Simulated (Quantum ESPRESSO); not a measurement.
# Collinear magnetic orders of TiSe2 with Quantum ESPRESSO, part 2 of 2

A self-consistent run ends on one state, which hangs on the start. Several orders of TiSe2 are started in Quantum ESPRESSO and their energies compared.

Quantum ESPRESSO 7.5; LDA; plane waves with GBRV 1.5 LDA potentials, no spin-orbit coupling.

So far: Set-up; Start 1: ferro +; Start 2: antiferro q=(0,1/2,1/2) +−.

## 3. Start 2: antiferro q=(0,1/2,1/2) +− (continued)

Spin moment in the atom's sphere by atom:

```csv
atom,spin moment in the atom's sphere (μB)
Ti1,0.0001
Ti2,-0.0001
Se3,0.0000
Se4,0.0000
Se5,0.0000
Se6,0.0000
```

This step gave:

- smearing term TS: 0.02041 eV
- magnetization: 0 μB
- absolute magnetization: 0 μB
- final state: non-magnetic

## 4. Run 3, typed as antiferro q=(0,0,1/2) +−

This order needs a doubled cell of 6 atoms.

Contents of pw.in:

```
&CONTROL
  calculation = 'scf'
  prefix = 'pwscf'
  outdir = './tmp'
  pseudo_dir = './pseudo'
  disk_io = 'nowf'
/
&SYSTEM
  ibrav = 0
  celldm(1) = 8
  nat = 6
  ntyp = 3
  ecutwfc = 40
  ecutrho = 280
  nbnd = 34
  occupations = 'smearing'
  smearing = 'fd'
  degauss = 0.00367493
  nspin = 2
  starting_magnetization(1) = 0.0833
  starting_magnetization(2) = -0.0833
  starting_magnetization(3) = 0
/
&ELECTRONS
  conv_thr = 1.2d-08
  electron_maxstep = 150
  mixing_beta = 0.3
/
ATOMIC_SPECIES
Ti1    47.8670 ti_lda_v1.4.uspp.F.UPF
Ti2    47.8670 ti_lda_v1.4.uspp.F.UPF
Se     78.9710 se_lda_v1.uspp.F.UPF
CELL_PARAMETERS alat
   0.8352589470846    0.0000000000000    0.0000000000000
  -0.4176294735423    0.7233554669178    0.0000000000000
   0.0000000000000    0.0000000000000    2.8364789130633
ATOMIC_POSITIONS crystal
Ti1     0.0000000000    0.0000000000    0.0000000000
Ti2     0.0000000000    0.0000000000    0.5000000000
Se      0.3333333333    0.6666666667    0.1276000000
Se      0.3333333333    0.6666666667    0.6276000000
Se      0.6666666667    0.3333333333    0.3724000000
Se      0.6666666667    0.3333333333    0.8724000000
K_POINTS automatic
6 6 3 0 0 0
```

On the command line:

```console
> OMP_NUM_THREADS=1 mpirun -n 4 pw.x -nk 4 -in pw.in > pw.out
```

Output:

```text
     [... lines left out ...]
Program PWSCF v.7.5 starts
     [... lines left out ...]
     number of atoms/cell      =            6
     [... lines left out ...]
     number of electrons       =        48.00
     number of Kohn-Sham states=           34
     kinetic-energy cutoff     =      40.0000  Ry
     charge density cutoff     =     280.0000  Ry
     scf convergence threshold =      1.2E-08
     [... lines left out ...]
     12 Sym. Ops., with inversion, found
     [... lines left out ...]
     number of k points=    17  Fermi-Dirac smearing, width (Ry)=  0.0037
     [... lines left out ...]
     iteration # 14     ecut=    40.00 Ry     beta= 0.30
     [... lines left out ...]
     Magnetic moment per site  (integrated on atomic sphere of radius R)
     atom   1 (R=0.249)  charge=  9.8791  magn=  0.0002
     atom   2 (R=0.249)  charge=  9.8787  magn= -0.0002
     atom   3 (R=0.249)  charge=  3.8877  magn= -0.0000
     atom   4 (R=0.249)  charge=  3.8875  magn=  0.0000
     atom   5 (R=0.249)  charge=  3.8875  magn=  0.0000
     atom   6 (R=0.249)  charge=  3.8877  magn= -0.0000
     [... lines left out ...]
     the Fermi energy is     7.5612 ev
!    total energy              =    -411.73251772 Ry
     estimated scf accuracy    <          4.7E-09 Ry
     smearing contrib. (-TS)   =      -0.00150019 Ry
     [... lines left out ...]
     total magnetization       =     0.00 Bohr mag/cell
     absolute magnetization    =     0.00 Bohr mag/cell
     convergence has been achieved in  14 iterations
```

Elapsed: 42 s, on 4 MPI ranks of Arm Neoverse V1, shared host; peak memory 0.63 GiB; 2.8 min of CPU time.

Spin moment in the atom's sphere by atom:

```csv
atom,spin moment in the atom's sphere (μB)
Ti1,0.0002
Ti2,-0.0002
Se3,0.0000
Se4,0.0000
Se5,0.0000
Se6,0.0000
```

This step gave:

* smearing term TS: 0.02041 eV
* magnetization: 0 μB
* absolute magnetization: 0 μB
* final state: non-magnetic

## 5. Run 4 (no spin polarisation)

Contents of pw.in:

```
&CONTROL
  calculation = 'scf'
  prefix = 'pwscf'
  outdir = './tmp'
  pseudo_dir = './pseudo'
  disk_io = 'nowf'
/
&SYSTEM
  ibrav = 0
  celldm(1) = 8
  nat = 3
  ntyp = 2
  ecutwfc = 40
  ecutrho = 280
  nbnd = 19
  occupations = 'smearing'
  smearing = 'fd'
  degauss = 0.00367493
/
&ELECTRONS
  conv_thr = 6d-09
  electron_maxstep = 150
  mixing_beta = 0.3
/
ATOMIC_SPECIES
Ti     47.8670 ti_lda_v1.4.uspp.F.UPF
Se     78.9710 se_lda_v1.uspp.F.UPF
CELL_PARAMETERS alat
   0.8352589470846    0.0000000000000    0.0000000000000
  -0.4176294735423    0.7233554669178    0.0000000000000
   0.0000000000000    0.0000000000000    1.4182394565316
ATOMIC_POSITIONS crystal
Ti      0.0000000000    0.0000000000    0.0000000000
Se      0.3333333333    0.6666666667    0.2552000000
Se      0.6666666667    0.3333333333    0.7448000000
K_POINTS automatic
6 6 6 0 0 0
```

Output:

```text
     [... lines left out ...]
Program PWSCF v.7.5 starts
     [... lines left out ...]
     number of atoms/cell      =            3
     [... lines left out ...]
     number of electrons       =        24.00
     number of Kohn-Sham states=           19
     kinetic-energy cutoff     =      40.0000  Ry
     charge density cutoff     =     280.0000  Ry
     scf convergence threshold =      6.0E-09
     [... lines left out ...]
     12 Sym. Ops., with inversion, found
     [... lines left out ...]
     number of k points=    34  Fermi-Dirac smearing, width (Ry)=  0.0037
     [... lines left out ...]
     iteration # 11     ecut=    40.00 Ry     beta= 0.30
     [... lines left out ...]
     the Fermi energy is     7.5612 ev
!    total energy              =    -205.86625590 Ry
     estimated scf accuracy    <          1.2E-09 Ry
     smearing contrib. (-TS)   =      -0.00075011 Ry
     [... lines left out ...]
     convergence has been achieved in  11 iterations
```

Elapsed: 8.2 s, on 4 MPI ranks; peak memory 0.35 GiB; 33 s of CPU time.

Read from the output:

```yaml
smearing_term_ts: 0.01021 eV
final_state: non-magnetic (no spin polarisation)
```

## 6. The states side by side

An order is kept where moments of 0.15 μB or more survive with the typed signs; meshes match where a doubled cell samples the same k points as the first cell.

Orders:

```csv
start,final state,typed order kept,energy over the lowest (meV a seeded atom),largest site moment (μB),net moment (μB a cell of the first run),mesh matched,CPU time (s)
ferro +,non-magnetic,no,0.04028,0,0,yes,69.28
"antiferro q=(0,1/2,1/2) +-",non-magnetic,no,0.03236,0,0,yes,311.7
"antiferro q=(0,0,1/2) +-",non-magnetic,no,0,0,0,yes,167.4
no spin polarisation,non-magnetic,-,0.04029,0,0,yes,32.64
```

## 7. Summary of results

* lowest state found: non-magnetic (from ferro +, antiferro q=(0,1/2,1/2) +-, antiferro q=(0,0,1/2) +- and no spin polarisation)
* largest site moment: 0 μB

The lowest state carries no moment, and no start kept one. This is the lowest of 4 collinear or spinless starts, no proof of the ground state.

[Logs and program files are shortened in this print: banners, set-up blocks, solver, clock and traceback lines can be left out without a mark of their own.]

[Logs are printed without paths, hosts, clocks, repeated set-up lines and the standing remarks that a program may print on its own settings, such as how far it seeks lower states.]

[Hosts, paths, dates, database ids (printed as entryN), source tags and the programs' standing remarks are cut or masked in the printed files.]

[Where a cell is said to come from a database of computed structures, the database is the Materials Project.]
